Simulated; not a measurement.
# Lattice dynamics of NiO2 (P-3m1)

Wanted: vibrations and spectra of NiO2 (P-3m1); the cell is already relaxed.

Program: an electronic-structure code. Level of theory: DFT PBEsol, scalar-relativistic, plane waves, PAW. Results are calculated unless marked as measured.

**1. Set-up**

It takes space group P-3m1 (No. 164, trigonal). The conventional cell has a = 2.784 Å, b = 2.784 Å, c = 4.920 Å, α = 90.00°, β = 90.00°, γ = 120.00°. Nearest to Ni lie 6 O at 1.86 Å. Nearest to O lie 3 Ni at 1.86 Å. Farther neighbours and most contacts between anions are not listed.

**2. The dispersion**

The cell comes from relaxations at this level that are not shown. Stability and thermal properties need the whole zone. Linear response on a 3×3×2 q mesh gives force constants as far as a supercell of that size would.

Contents of input.yaml:

```yaml
crystal:
  lattice:
    - [2.7842933387, 0.0, 0.0]
    - [-1.3921466694, 2.4112687629, 0.0]
    - [0.0, 0.0, 4.9199410705]
  atoms:
    - { symbol: Ni, position: [0.0, 0.0, 0.5] }
    - { symbol: O, position: [0.6666666667, 0.3333333333, 0.6896520638] }
    - { symbol: O, position: [0.3333333333, 0.6666666667, 0.3103479362] }
kpoints:
  mp_grid: { grid: [12, 12, 6] }
hamiltonian:
  xc: pbesol
scf:
  occupations: { method: fixed }
output:
  eigenvalues: true
phonons:
  method: dfpt
  dielectric: true
  rigid_motions: translations
  raman: true
  qmesh: [3, 3, 2]
  temperatures: { t_max: 1000, t_step: 50 }
  qpath:
    path:
      - [[0.0, 0.0, 0.0], [0.5, 0.0, 0.0], [0.33333333, 0.33333333, 0.0], [0.0, 0.0, 0.0], [0.0, 0.0, 0.5], [0.5, 0.0, 0.5], [0.33333333, 0.33333333, 0.5], [0.0, 0.0, 0.5]]
      - [[0.5, 0.0, 0.5], [0.5, 0.0, 0.0]]
      - [[0.33333333, 0.33333333, 0.5], [0.33333333, 0.33333333, 0.0]]
    npoints: 10
```

Started as:

```console
dft run input.yaml --threads 4 --pin off --max-ram 7168MiB --backend cpu --events-out ev --progress --plain --runs-dir out
```

Numbers of over 12 decimals in the logs are rounded to 6 here.

What it wrote:

```text
Warning: phonons: the dynamical matrix that this run interpolates holds no multipole term above the dipole-dipole one, and a site of this crystal is no centre of inversion, so its interpolated transverse optical and acoustic branches and sound speeds can stay off near Gamma, and the density of states and the thermodynamics with them. What a run solves at a wave vector of phonons.qpoints, Gamma apart, where the deck admits one, is free of this, and under fd what a larger phonons.supercell samples
Engine: dft, aarch64-unknown-linux-gnu
Pseudopotentials: kind: paw
Pseudopotential: Ni, paw, valence charge 18, recommended cutoff 420 eV (normal), Ni.paw
Pseudopotential: O, paw, valence charge 6, recommended cutoff 420 eV (normal), O.paw
Functional definition: PBEsol
  exchange = pbesol_x
  correlation = pbesol_c
Crystal: 3 atoms, lattice volume = 33.031 Å³
Basis set: ecut = 420 eV, 653 PW (Γ), exchange–correlation on 40×40×72 points (8 copies of the dense FFT grid, shifted against one another)
Bands: 19, of which v1, the nominal top of the filled ones, is band 15 counted from 1 (14 counted from 0)
Symmetry: 12 space group operations
k-points: 242 of 864 (irreducible under 2 space group operations, time reversal used)
Non-local potential: Ni, projectors of the file, l = 0: 3, l = 1: 2, l = 2: 3, l = 3: 1
Non-local potential: O, projectors of the file, l = 0: 2, l = 1: 2, l = 2: 1
PAW form: soft (Blöchl's): semilocal exchange-correlation on the pseudo side does not see the compensation charge
PAW frozen core: Ni, regenerated for the run's functional, and the local potential with it (the file was generated under x = pbe(κ = 0.804, μ = 0.219515), c = pbe(β = 0.066725))
PAW frozen core: O, regenerated for the run's functional, and the local potential with it (the file was generated under x = pbe(κ = 0.804, μ = 0.219515), c = pbe(β = 0.066725))
PAW one-centre angular grid: Ni, 590 points (default); XC on 64 Gauss nodes
PAW one-centre angular grid: O, 110 points (default); XC on 64 Gauss nodes
Initial density: superposition of atomic densities (neutral atoms: chi_scale 0, normalization atom), corrected by the library's trained network
Initial wavefunctions: pseudopotential atomic-orbital guess
Functional: x = pbesol(κ = 0.804, μ = 0.123457), c = pbesol(β = 0.046)
SCF iter   1: F=—  HF=-6923.856784 eV  |F-HF|=—  |Δ(HF+E_count)|=         —  Δρ=1.51e-2  dr2=4.13e-2  ethr=1.77e-3  ⟨swp⟩=4.4  Hψ=18256  notcnv=0  defer=484
preconditioner: auto → none  [insulator: Δε(μ)=1.082 eV  Ē_g=12.723 eV  n_scr=10 (ndim 8)  ℏωp=30.3 eV  f_vac=0.257  ε∞_Penn≈6.7]
SCF iter   2: F=—  HF=-6923.841390 eV  |F-HF|=—  |Δ(HF+E_count)|=   1.54e-2  Δρ=2.66e-3  dr2=6.17e-4  ethr=1.38e-4  ⟨swp⟩=2.0  Hψ=9560  notcnv=0  defer=484
SCF iter   3: F=—  HF=-6923.841433 eV  |F-HF|=—  |Δ(HF+E_count)|=   4.36e-5  Δρ=3.10e-3  dr2=1.88e-3  ethr=2.06e-6  ⟨swp⟩=2.6  Hψ=8757  notcnv=0  defer=484
SCF iter   4: F=—  HF=-6923.841540 eV  |F-HF|=—  |Δ(HF+E_count)|=   1.07e-4  Δρ=2.98e-3  dr2=2.35e-3  ethr=2.06e-6  ⟨swp⟩=2.5  Hψ=8576  notcnv=0  defer=484
SCF iter   5: F=—  HF=-6923.841303 eV  |F-HF|=—  |Δ(HF+E_count)|=   2.37e-4  Δρ=3.80e-4  dr2=3.00e-5  ethr=2.06e-6  ⟨swp⟩=2.3  Hψ=6592  notcnv=0  defer=484
SCF iter   6: F=—  HF=-6923.841304 eV  |F-HF|=—  |Δ(HF+E_count)|=   1.65e-6  Δρ=4.04e-5  dr2=2.11e-7  ethr=9.99e-8  ⟨swp⟩=2.3  Hψ=6340  notcnv=0  defer=266
SCF iter   7: F=—  HF=-6923.841306 eV  |F-HF|=—  |Δ(HF+E_count)|=   1.25e-6  Δρ=7.63e-6  dr2=5.86e-9  ethr=7.03e-10  ⟨swp⟩=2.2  Hψ=7557  notcnv=0  defer=183
SCF iter   8: F=—  HF=-6923.841306 eV  |F-HF|=—  |Δ(HF+E_count)|=   1.39e-8  Δρ=9.84e-7  dr2=2.40e-10  ethr=1.95e-11  ⟨swp⟩=2.0  Hψ=7870  notcnv=0  defer=180
SCF iter   9: F=-6923.841306 eV  HF=-6923.841306 eV  |F-HF|=7.28e-12  |Δ(HF+E_count)|=  1.36e-10  Δρ=2.54e-7  dr2=1.02e-11  ethr=1.00e-12  ⟨swp⟩=9.0  Hψ=27571  notcnv=0
SCF 1 converged in 9 iterations: F = -6923.841306 eV  dr2 = 1.02e-11
  greatest PAW one-centre occupation: 1.000 electrons in one spin orbital (limit 2), on the Ni atom at site 0 (counted from 0), in its partial waves of l = 0
DFPT response loops at Γ: preconditioner auto → none (the input reference at scf.mixing.eps_inf says where Resta's filter doesn't serve); β = 0.50; Broyden in place of MSR1
── the response to a field inside a basis, on 14×14×8 k-points: an SCF that follows is theirs, and a resumed run solves both again ──
Bands: 16, of which v1, the nominal top of the filled ones, is band 15 counted from 1 (14 counted from 0)
k-points: 420
Initial density: handed on by an earlier stage of this run
Initial wavefunctions: pseudopotential atomic-orbital guess (no wavefunctions were taken with the density)
Eigensolver: Dense (420 Hₖ)
SCF iter   1: F=—  HF=-6923.846349 eV  |F-HF|=—  |Δ(HF+E_count)|=         —  Δρ=7.91e-4  dr2=2.95e-5  ethr=1.00e-1
preconditioner: auto → none  [insulator: Δε(μ)=1.038 eV  Ē_g=7.319 eV  n_scr=10 (ndim 8)  ℏωp=30.3 eV  f_vac=0.256  ε∞_Penn≈18.1]
SCF iter   2: F=—  HF=-6923.846371 eV  |F-HF|=—  |Δ(HF+E_count)|=   2.25e-5  Δρ=7.00e-4  dr2=1.02e-4  ethr=9.83e-8
SCF iter   3: F=—  HF=-6923.846425 eV  |F-HF|=—  |Δ(HF+E_count)|=   5.42e-5  Δρ=1.46e-3  dr2=5.16e-4  ethr=9.83e-8  recentre
SCF iter   4: F=—  HF=-6923.846369 eV  |F-HF|=—  |Δ(HF+E_count)|=   5.60e-5  Δρ=8.03e-5  dr2=5.17e-7  ethr=9.83e-8
SCF iter   5: F=—  HF=-6923.846370 eV  |F-HF|=—  |Δ(HF+E_count)|=   5.06e-7  Δρ=2.38e-5  dr2=9.79e-8  ethr=1.72e-9
SCF iter   6: F=—  HF=-6923.846370 eV  |F-HF|=—  |Δ(HF+E_count)|=   2.93e-8  Δρ=2.84e-6  dr2=1.64e-9  ethr=3.26e-10
SCF iter   7: F=-6923.846370 eV  HF=-6923.846370 eV  |F-HF|=1.82e-11  |Δ(HF+E_count)|=  3.67e-10  Δρ=4.10e-7  dr2=2.70e-11  ethr=5.45e-12
SCF 1 converged in 7 iterations: F = -6923.846370 eV  dr2 = 2.70e-11
  greatest PAW one-centre occupation: 1.000 electrons in one spin orbital (limit 2), on the Ni atom at site 0 (counted from 0), in its partial waves of l = 1
DFPT response loops at Γ: mixed as the last ones told, above
DFPT response loops at Γ: mixed as the last ones told, above
NSCF: frozen V_eff on 100 k-points
NSCF: frozen V_eff on 484 k-points
DFPT response loops at q = (0, 0, -0.5) (fractional): mixed as the last ones told, above
NSCF: frozen V_eff on 936 k-points
DFPT response loops at q = (0, 0.333333, 0) (fractional): mixed as the last ones told, above
NSCF: frozen V_eff on 936 k-points
DFPT response loops at q = (0, 0.333333, -0.5) (fractional): mixed as the last ones told, above
NSCF: frozen V_eff on 888 k-points
DFPT response loops at q = (0.333333, 0.333333, 0) (fractional): mixed as the last ones told, above
NSCF: frozen V_eff on 888 k-points
DFPT response loops at q = (0.333333, 0.333333, -0.5) (fractional): mixed as the last ones told, above
SCF converged after 9 iterations
Free energy (F): -6923.841306 eV
Harris-Foulkes:  -6923.841306 eV  (|F-HF|=7.28e-12)
Internal energy: -6923.841306 eV  (E = F + TS)
E sigma→0 (E₀):  -6923.841306 eV
Fermi energy:    6.420587 eV
--- Per-component energies (eV) ---
  E_band       = -529.809671
  E_kinetic    = 623.833658
  E_local      = -6576.490411  (includes V_loc(G=0)·N_el)
  E_nonlocal   = 723.378142
  E_hartree    = 2783.638866
  E_xc         = -228.991068
  E_vxc        = -294.693230  (∫ρ·V_xc dr)
  E_paw        = -1887.564480  (= ΣΔE_a)
  E_vpaw       = -573.120715  (= ΣTr[D̂ρ^β])
  E_aug_tail   = 0.004935  (compensation charges beyond the density's cutoff)
  E_ewald      = -2361.918813
  E_core_change = 0.267865  (= ΣΔE_core)
  E_smearing   = -0.000000  (= −TS)
  E_closure    = 0.000000  (closes the sum)
  Σ components = -6923.841306   (vs F -6923.841306, Δ=0.00e0)
--- Band table (eV; the first three rows and the last of 242) ---
  k-point 0: bands = [... 11 lower, 5.3070, 5.3070, 5.4043, 6.1167, 8.7418, 8.7418, 13.9273, 17.4234]
  k-point 1: bands = [... 11 lower, 5.1616, 5.3032, 5.3032, 6.2057, 8.7459, 8.7459, 14.2215, 17.3068]
  k-point 2: bands = [... 11 lower, 4.7434, 5.2959, 5.2959, 6.3042, 8.7543, 8.7543, 14.9919, 16.8526]
  k-point 241: bands = [... 11 lower, 4.2105, 4.8604, 5.3055, 5.9284, 8.0176, 8.0334, 18.6346, 20.5410]
--- Phonons (Γ-DFPT): 4 representative perturbations + reference, on 242 of 864 k-points (Σ response iterations 14) ---
  k mesh reduced under 2 symmetry operations, with k and −k counted as one. Each operation leaves every solved perturbation unchanged. A smaller set is not considered because the run solves the response to a homogeneous field
  ASR residual: 1.749e-4 → 0.000e0 eV/Å²; symmetrization residual: 6.598e-6 eV/Å²
  ASR residual per site (eV/Å²): 1.75e-4 5.36e-5 5.36e-5
  Γ frequencies (cm⁻¹): 0.00 0.00 0.00 496.74 496.74 571.24 576.64 576.64 653.45
  ε∞ (high-frequency dielectric tensor):
       13.758369    -0.000000     0.000000
       -0.000000    13.758369     0.000000
        0.000000     0.000000     3.094953
  ε⁰ (static dielectric tensor: ions relaxed, cell fixed):
       16.726309    -0.000000     0.000000
       -0.000000    16.726309     0.000000
        0.000000     0.000000     3.131800
  ε⁰ − ε∞ (ionic part):
        2.967940    -0.000000    -0.000000
       -0.000000     2.967940     0.000000
       -0.000000     0.000000     0.036847
  softest optical mode at Γ: 496.74 cm⁻¹; the repairs (sum rule, projections) moved no ω² at Γ by more than (1.39 cm⁻¹)²
  Born effective charges Z* (e; rows j = field, columns β = displacement):
    site 0:
         3.70384    0.00000    0.00000
        -0.00000    3.70384    0.00000
        -0.00000    0.00000    0.46767
    site 1:
        -1.85192   -0.00000   -0.00000
         0.00000   -1.85192   -0.00000
         0.00000   -0.00000   -0.23383
    site 2:
        -1.85192   -0.00000    0.00000
         0.00000   -1.85192   -0.00000
         0.00000   -0.00000   -0.23383
  Z* charge neutrality: 2.105e-3 e pre-enforcement
  solved inside a basis spanned on kpoints, on 14×14×8 k-points transformed towards the longest dipole: ε∞ is read to err by 4.6e-2, Z* by 2.0e-2 e (field_mesh: kpoints solves on kpoints); Z* is corrected for what the basis lacks
  Raman tensors (in the event stream and the table raman_tensors.tsv): an entry may err by 3.5e-1 Å², one of the second-order susceptibility by 1.7e-19 pm/V (basis, points and sum rule); their sum over the sites missed zero by 1.776e-15 Å² ahead of its enforcement
  optical modes at Γ without the LO–TO term, one row a degenerate level:
      ω (cm⁻¹)  modes    IR ((D/Å)²/amu)  static Raman (Å⁴/amu)  depolarisation
        496.74      2             0.0000               532.0571           0.750
        571.24      1             0.0000               308.9211           0.002
        576.64      2            30.5668                 0.0000               —
        653.45      1             0.2437                 0.0000               —
  optical modes at Γ + LO–TO along q̂ = [1.0000, 0.0000, 0.0000]:
      ω (cm⁻¹)  modes    IR ((D/Å)²/amu)  static Raman (Å⁴/amu)  depolarisation
        496.74      2             0.0000               532.0571           0.750
        571.24      1             0.0000               308.9211           0.002
        576.64      1            15.2834                 0.0000               —
        635.80      1            15.2834                 0.0000               —
        653.45      1             0.2437                 0.0000               —
  optical modes at Γ + LO–TO along q̂ = [0.0000, 1.0000, 0.0000]:
      ω (cm⁻¹)  modes    IR ((D/Å)²/amu)  static Raman (Å⁴/amu)  depolarisation
        496.74      2             0.0000               532.0571           0.750
        571.24      1             0.0000               308.9211           0.002
        576.64      1            15.2834                 0.0000               —
        635.80      1            15.2834                 0.0000               —
        653.45      1             0.2437                 0.0000               —
  optical modes at Γ + LO–TO along q̂ = [0.0000, 0.0000, 1.0000]:
      ω (cm⁻¹)  modes    IR ((D/Å)²/amu)  static Raman (Å⁴/amu)  depolarisation
        496.74      2             0.0000               532.0571           0.750
        571.24      1             0.0000               308.9211           0.002
        576.64      2            30.5668                 0.0000               —
        657.33      1             0.2437                 0.0000               —
--- Phonons (arbitrary-q DFPT): 6 irreducible q on the 3×3×2 mesh ---
  q = [0.0000, 0.0000, 0.0000] (star 1, of the zone-centre solve; hermiticity 3.74e-7, symmetrization 1.77e-7): -0.00 -0.00 -0.00 496.74 496.74 571.24 576.64 576.64 653.45
  q = [0.0000, 0.0000, -0.5000] (star 1, 4 solved perturbations in 684 linear systems a pass and spin channel, the states on 242 of 864 k-point pairs; hermiticity 1.52e-7, symmetrization 1.01e-9): 10.23 10.23 17.28 496.45 496.45 569.90 577.92 577.92 659.22
  q = [0.0000, 0.3333, 0.0000] (star 6, 6 solved perturbations on 468 of 864 k-point pairs; hermiticity 1.14e-7, symmetrization 1.07e-10): 163.63 233.85 348.64 504.52 522.51 561.02 564.24 595.50 634.98
  q = [0.0000, 0.3333, -0.5000] (star 6, 6 solved perturbations on 468 of 864 k-point pairs; hermiticity 1.14e-7, symmetrization 9.70e-11): 163.53 233.73 347.98 504.71 523.19 560.15 564.06 595.44 632.69
  q = [0.3333, 0.3333, 0.0000] (star 2, 4 solved perturbations in 1212 linear systems a pass and spin channel, the states on 444 of 864 k-point pairs; hermiticity 9.20e-8, symmetrization 6.17e-8): 237.50 402.69 402.69 498.51 498.51 535.69 592.11 592.11 597.20
  q = [0.3333, 0.3333, -0.5000] (star 2, 4 solved perturbations in 1212 linear systems a pass and spin channel, the states on 444 of 864 k-point pairs; hermiticity 1.06e-7, symmetrization 4.90e-8): 242.05 402.86 402.86 497.60 497.60 536.00 595.05 595.05 596.78
  sum rule: each row above includes the acoustic sum rule's correction from the zone centre's row sums; it moved no ω² by more than (0.95 cm⁻¹)²
  mesh force constants: q→R imaginary residual 0.00e0; ASR residual 1.749e-4 → 0.000e0 eV/Å²; symmetrization residual 1.421e-14 eV/Å²
  interpolated dispersion: 94 rows × 9 modes
  density of states and harmonic sums: on the 27×27×14 q-mesh, interpolated from the force constants of a 3×3×2 supercell (with the dipole–dipole term)
  largest difference from the sums on the solved wave vectors: F 1.67e-2 eV, S 3.11e-5 and C_V 1.42e-5 eV/K
  zero-point energy: 0.255230 eV/cell   skipped modes (ω ≤ 0): 3   left out of the sums: 3.27e-5 of the cell's modes: C_V's classical limit lies that fraction below 3 k_B per atom; for a crystal, a wire or a layer, F and S can be off by more, and a phonons.interpolated_qmesh denser along its periods is the remedy for the sampling
```

Elapsed: 26 min, on 4 threads of Arm Neoverse N1, shared host; peak memory 3.7 GiB.

In the SCF lines HF is the Harris–Foulkes energy and dr2 the Hartree energy of the density residual, in eV; the loop may stop once dr2 is under the threshold and the program's other checks hold. Hψ counts applications of the Hamiltonian.

This run has no spin polarisation, although Ni can carry a moment.

Numbers from this step:

| Property | Result |
| --- | --- |
| gap on the k-mesh | 1.052 eV |
| volume per atom | 11.01 Å³ |
| sum-rule residual before enforcement | 1.75e-4 eV/Å² |
| miss of the charge sum rule | 0.002105 e |
| estimated error of the dielectric tensor | 0.04608 |
| estimated error of the Born charges | 0.01965 e |
| lowest frequency on the path | 0 cm⁻¹ |
| point group | -3m |
| highest frequency on the path or at a solved wavevector | 659.2 cm⁻¹ |
| mean frequency | 457.5 cm⁻¹ |
| Debye temperature (second moment) | 903 K |
| logarithmic mean frequency | 407.6 cm⁻¹ |
| highest optical mode at the zone centre (no LO-TO term) | 653.5 cm⁻¹ |
| lowest optical zone-centre mode | 496.7 cm⁻¹ |
| mean high-frequency dielectric constant | 10.20 |
| largest Born charge (third of the trace) | 2.625 e |

Optical modes at the zone centre, without and with the macroscopic field of the longitudinal modes; each column is sorted by frequency, so a row need not hold one and the same mode. Modes with and without the field, by row:

```tsv
rank among optical modes	no field (cm⁻¹)	q along (1, 0, 0) (cm⁻¹)	q along (0, 0, 1) (cm⁻¹)
1	496.7	496.7	496.7
2	496.7	496.7	496.7
3	571.2	571.2	571.2
4	576.6	576.6	576.6
5	576.6	635.8	576.6
6	653.5	653.5	657.3
```

Born charge (rows field, columns displacement) (e), principal values of the symmetric part by kind of site:

```tsv
atom	atoms with these values	low	middle	high	mean
Ni1	1	0.47	3.70	3.70	2.63
O2	2	-1.85	-1.85	-0.23	-1.31
```

In full for Ni1:

```
3.70 0.00 0.00
0.00 3.70 0.00
0.00 0.00 0.47
```

High-frequency dielectric tensor:

```
13.76  0.00  0.00
 0.00 13.76  0.00
 0.00  0.00  3.10
```

Static dielectric tensor (ions relaxed, fixed cell):

```
16.73  0.00  0.00
 0.00 16.73  0.00
 0.00  0.00  3.13
```

Transverse modes. Lines of the infrared spectrum (strongest = 100):

```tsv
position (cm⁻¹)	label	relative intensity
497	Eg	0.0
571	A1g	0.0
577	Eu	100
654	A2u	0.8
```

Activity x (w_L - w)^4 (n + 1)/w, 532 nm, 300 K; the tensors are static ones, while 532 nm light lies above the computed direct gap, where resonance would change the heights; modes without the macroscopic field alone. Lines of the Raman spectrum (strongest = 100):

```tsv
position (cm⁻¹)	label	relative intensity
497	Eg	100
571	A1g	48
577	Eu	0.0
654	A2u	0.0
```

Frequencies (cm⁻¹) solved at each irreducible wavevector; negative means imaginary. Frequencies by wavevector, by row:

```tsv
q in reciprocal lattice units	star	mode 1	mode 2	mode 3	mode 4	mode 5	mode 6	mode 7	mode 8	mode 9
0 0 0	1	0	0	0	496.7	496.7	571.2	576.6	576.6	653.5
0 0 -0.5	1	10.2	10.2	17.3	496.4	496.4	569.9	577.9	577.9	659.2
0 0.3333 0	6	163.6	233.8	348.6	504.5	522.5	561	564.2	595.5	635
0 0.3333 -0.5	6	163.5	233.7	348	504.7	523.2	560.1	564.1	595.4	632.7
0.3333 0.3333 0	2	237.5	402.7	402.7	498.5	498.5	535.7	592.1	592.1	597.2
0.3333 0.3333 -0.5	2	242.1	402.9	402.9	497.6	497.6	536	595	595	596.8
```

Interpolated from a 3×3×2 q mesh, rough between the solved points, with the LO-TO term (at Γ the limit along the path; where Γ stands inside the path, tables give the limit on arrival). Phonon branches along the path, in cm⁻¹:

```tsv
point	branch 1	branch 2	branch 3	branch 4	branch 5	branch 6	branch 7	branch 8	branch 9
Γ	0	0	0	497	497	571	577	636	654
halfway	110	169	275	512	545	559	572	596	640
M	236	310	432	445	476	572	576	589	631
halfway	233	343	435	453	496	568	582	593	607
K	238	403	403	498	498	536	592	592	597
halfway	128	205	311	526	526	559	588	590	623
Γ	0	0	0	497	497	571	577	636	654
halfway	7	7	12	497	497	571	577	577	658
A	10	10	17	496	496	570	578	578	659
halfway	110	169	275	511	546	559	571	596	637
L	237	311	431	444	477	571	576	589	629
halfway	235	344	434	453	496	569	583	593	607
H	242	403	403	498	498	536	595	595	597
halfway	128	205	311	526	527	559	586	592	620
A	10	10	17	496	496	570	578	578	659
jump to L	237	311	431	444	477	571	576	589	629
halfway	236	311	432	445	477	572	576	589	630
M	236	310	432	445	476	572	576	589	631
jump to H	242	403	403	498	498	536	595	595	597
halfway	240	403	403	498	498	536	594	594	597
K	238	403	403	498	498	536	592	592	597
```

The phonon branches as a text plot (rows in cm⁻¹):

```
    645 |*******            *************              **
    618 |  **   ****     ****       ***  *****     ***** ****
    591 |  ******************   ****  ***************** *********
    563 |************   ***********************   ***********
    536 |  ***       ********        ***       ********      ****
    508 |******    ****  * **************    ****  * ****    ****
    481 |      **** *****                **** *****      ****
    453 |       ****                      ****           ****
    426 |       ** ** **                  ***** **       ****
    398 |      *     *  *                *     *  *          ****
    371 |     *     * *  *              *     * *  *
    343 |          *   *                     *   *
    316 |    *   **     * *            *   **     * *    ****
    288 |      **                        **
    261 |                * *                       * *
    233 |   * * *******               * * ********       ********
    206 |    * *       ** * *          * *        * * *
    179 |  *  *                      *  *
    151 |    *           * *           *           * *
    124 | * *             * **      * *             * **
     96 |  *               *         *               *
     69 |** *               ***    ****               ***
     41 |***                 **    **                  **
     14 |*                    ******                    *
         Γ       M   K         Γ   A       L   H        A|L M|H K
```

[end of part 1 of 2]

[Logs are printed without paths, hosts, clocks, repeated set-up lines and the standing remarks that a program may print on its own settings, such as how far it seeks lower states.]

[Hosts, paths, dates, database ids (printed as entryN), source tags and the programs' standing remarks are cut or masked in the printed files.]
